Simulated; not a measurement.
Entries from a set of simulations; values are calculated unless marked as measured. Some values are withheld and marked by numbers in brackets.

### Bands by layer and vacuum level of monolayer T-PbI2

The cell holds 3 atoms: 2 I and 1 Pb. Its edges and angles: a = 4.555 Å, b = 4.555 Å, c = 18.698 Å, α = 90.0°, β = 90.0°, γ = 120.0°. It derives from PbI2. How the cell was made: sheets cut from a layered crystal; 1 sheet; biaxial strain (%): 0.; then relaxed. Regions: L1, 1 atom (1 I); L2, 1 atom (1 Pb); L3, 1 atom (1 I). Vacuum lies along c.

| Item | Value |
| --- | --- |
| method | DFT, PBEsol, plane-wave PAW, scalar-relativistic; PAW set soft_1 |
| program | unnamed code |
| settings of one run | cutoff 420 eV, 6×6×1 k-mesh, Fermi-Dirac occupations, smearing width 0.02 eV, photon energies (21.2, 100, 1486.7, 8047.8) eV, gaussian fwhm 0.45 eV, lorentzian fwhm at zero 0.2 eV, lorentzian slope 0.05 eV per eV, sample temperature 77 K, light linear, analyser angle 10 deg from the beam (unpolarised) or the polarisation (linear), emission gaussian fwhm 0.8 eV, emission angle 60 deg from the normal, DOS method Gaussian, spectral half width 0.1 eV, supercell matrix ([1, 0, 0], [0, 1, 0], [0, 0, 1]), primitive lattice ([4.555, 0.0, 0.0], [-2.2775, 3.944746, 0.0], [0.0, 0.0, 18.69781]) Å, paw, PAW set soft 1 |
| cost | 2 runs, 8.4 s in all on 4 threads of Arm Neoverse V2, shared host (the runs of this entry) |
| notes | The program’s warnings: xc potential rough in thin density. At 1486.7 eV the valence spectrum has its highest listed peaks within 13 eV at 0.9 eV (I 5p), 1.8 eV (I 5p) and 11.3 eV (I 5s), and the deeper Pb 5d line at 15.8 eV is higher still (without the spin–orbit splitting that a measurement shows). Spin–orbit coupling is left out, which matters for the heavy atoms here. The affinity uses the Kohn–Sham gap, which is too small, so the true affinity is lower and the true ionisation potential usually higher. |
| ionisation potential | [1] |
| electron affinity (Kohn–Sham) | [2] |

**Question.** What are the withheld values?

[1] ionisation potential (PbI2): 6.33 eV. The valence top of monolayer T-PbI2 lies 6.33 eV below the vacuum and the lowest empty level 3.91 eV.
[2] electron affinity (Kohn–Sham) (PbI2): 3.91 eV. The valence top of monolayer T-PbI2 lies 6.33 eV below the vacuum and the lowest empty level 3.91 eV.

[Hosts, paths, dates, database ids (printed as entryN), source tags and the programs' standing remarks are cut or masked in the printed files.]

[Maps of the electrostatic potential energy from the program leave out the sawtooth potential of an applied field or a dipole correction, so their vacuum need not be flat; work functions include it.]
